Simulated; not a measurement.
System: KI (Pm-3m), space group Pm-3m.

```xyz
2
Lattice="4.1213 0.0000 0.0000 0.0000 4.1213 0.0000 0.0000 0.0000 4.1213" Properties=species:S:1:pos:R:3 pbc="T T T"
K     0.0000    0.0000    0.0000
I     2.0606    2.0606    2.0606
```

Level of theory: DFT LDA, scalar-relativistic, plane waves, PAW; PAW set soft_1. Run with cutoff 420 eV, 8×8×8 k-mesh, fixed occupations, PAW set soft 1. Spin-orbit coupling is left out, which can matter for the heavy elements here. The PAW files were made for PBE and serve the other functionals too.

Without the LO-TO term. Patterns of degenerate modes are one choice out of their space.

**Question.** What does the calculation give for the vibrational modes at Γ?

2 atoms give 6 modes, of which three are translations at zero and 3 are optical. In the optical mode the centre of mass rests, so K takes the share M(I)/(M(K) + M(I)) = 76 % of the kinetic energy. The highest mode in this list at Γ lies at 88.1 cm⁻¹.

Without the LO-TO term. Modes at Γ, with each element's share of the kinetic energy:

```csv
mode,frequency (cm⁻¹),symmetry,K %,I %
1,0.0,acoustic,24,76
2,0.0,acoustic,24,76
3,0.0,acoustic,24,76
4,88.1,T1u,76,24
5,88.1,T1u,76,24
6,88.1,T1u,76,24
```

Displacements in mode 4 (88.1 cm⁻¹), the largest set to 1:
```
K1   0.00  0.00  1.00
I2   0.00  0.00 -0.31
```

The run (DFPT phonons and Raman tensors, LDA, KI, 2 atoms, k-mesh 8×8×8, cutoff 420 eV) took 64 s on 4 threads of Arm Neoverse V1, shared host.

[Logs are printed without paths, hosts, clocks, repeated set-up lines and the standing remarks that a program may print on its own settings, such as how far it seeks lower states.]

[Hosts, paths, dates, database ids (printed as entryN), source tags and the programs' standing remarks are cut or masked in the printed files.]
